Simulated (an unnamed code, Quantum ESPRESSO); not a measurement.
# Rb (Im-3m): electron-phonon coupling, part 4 of 4

Wanted: the coupling constant λ of Rb (Im-3m) at ambient pressure.

Quantum ESPRESSO 7.5; DFT PBE, scalar-relativistic, plane waves, PseudoDojo norm-conserving pseudopotentials.

So far, electron-phonon coupling constant: step 10 (sums over the zone) 0.149. Also logarithmic mean frequency weighted by the coupling (K): step 10 36.8.

The database entry behind the starting cell lists a temperature near 78 K, so it need not match the best structure at ambient conditions.

## (11) Cross-check with the unnamed code (continued)

The alpha^2 F by phonon energy; read off at these points:

| phonon energy (meV) | alpha^2 F |
| --- | --- |
| 0.25 | 1.0e-4 |
| 0.50 | 4.2e-4 |
| 0.75 | 0.00151 |
| 1.00 | 0.00543 |
| 1.25 | 0.0183 |
| 1.50 | 0.0260 |
| 1.75 | 0.0281 |
| 2.00 | 0.0307 |
| 2.25 | 0.0343 |
| 2.50 | 0.0376 |
| 2.75 | 0.0298 |
| 3.00 | 0.0284 |
| 3.25 | 0.0292 |
| 3.50 | 0.0314 |
| 3.75 | 0.0354 |
| 4.00 | 0.0425 |
| 4.25 | 0.0426 |
| 4.50 | 0.0450 |
| 4.75 | 0.0476 |
| 5.00 | 0.0487 |
| 5.25 | 0.0546 |
| 5.50 | 0.0659 |
| 5.75 | 0.102 |
| 6.00 | 0.184 |
| 6.25 | 0.0973 |

## (12) The two compared: QE PseudoDojo and the unnamed code, PseudoDojo

Worked out from the results:

| Item | Value |
| --- | --- |
| root-mean-square difference | 0.01 cm⁻¹ |
| largest difference | 0.01 cm⁻¹ |
| root-mean-square difference on the path | 0 cm⁻¹ |
| largest difference on the path | 0.1 cm⁻¹ |

The two runs side by side. Further quantities:

```
 quantity  QE PseudoDojo  unnamed, PseudoDojo
        λ          0.149               0.145
ω_log (K)          36.79                37.6
```

The interpolated bands of the two lie on top of each other.

At the solved wavevectors the largest difference (acoustic modes at Γ apart) is 0.02 % of the highest mode; λ differs by 2.8 %.

## (13) Results

```
space group after relaxation                                       : Im-3m
volume per atom                                                    : 85.7 Å³
q mesh                                                             : 4×4×4
lowest mode on the q mesh (acoustic ones at the zone centre apart) : 7.28 cm⁻¹
zero-point energy per atom                                         : 6.14 meV
heat capacity at 300 K                                             : 24.9 J/(mol atoms K)
vibrational entropy at 300 K                                       : 73.0 J/(mol atoms K)
coupling constant for broadenings of 0.01 to 0.04 Ry               : 0.14 to 0.15
logarithmic mean frequency over the same range                     : 37 to 38 K
imaginary modes on the q mesh                                      : none
largest difference from the unnamed code, PseudoDojo                         : 0.01 cm⁻¹
```

What this shows: λ is about 0.15 and holds within 15 % over the middle broadenings, a weak coupling. λ is 0.15 by Gaussian broadening on the dense mesh and 0.14 by the unnamed code's sums without a broadening; neither is converged in the meshes. Rb (Im-3m) is dynamically stable on the 4×4×4 mesh; its spectrum reaches 52 cm⁻¹. QE PseudoDojo and the unnamed code, PseudoDojo agree to 0.01 cm⁻¹ (0.02 % of the highest mode compared) on all solved modes but the acoustic ones at Γ. These are harmonic frequencies at zero temperature: anharmonic shifts and linewidths and thermal expansion are left out. In a metal the frequencies hang on the k mesh and the smearing, most of all near Kohn anomalies. The relaxation ran at 40 Ry, under the 46 Ry recommended for these files; the stress of so short a basis can leave the cell about one per cent too small. The unnamed code warns that the cutoff lies 14 % under the one recommended for these files; agreement at one cutoff is not convergence.

The run (unnamed code, DFPT phonons and electron-phonon coupling, PBE, Rb, 1 atom, k-mesh 12×12×12, cutoff 544.2 eV, q-mesh 4×4×4) took 8.9 min on 4 threads of Arm Neoverse N1, shared host.

[Host names and launcher messages were left out of these logs when they were recorded.]

[Logs are printed without paths, hosts, clocks, repeated set-up lines and the standing remarks that a program may print on its own settings, such as how far it seeks lower states.]

[Hosts, paths, dates, database ids (printed as entryN), source tags and the programs' standing remarks are cut or masked in the printed files.]
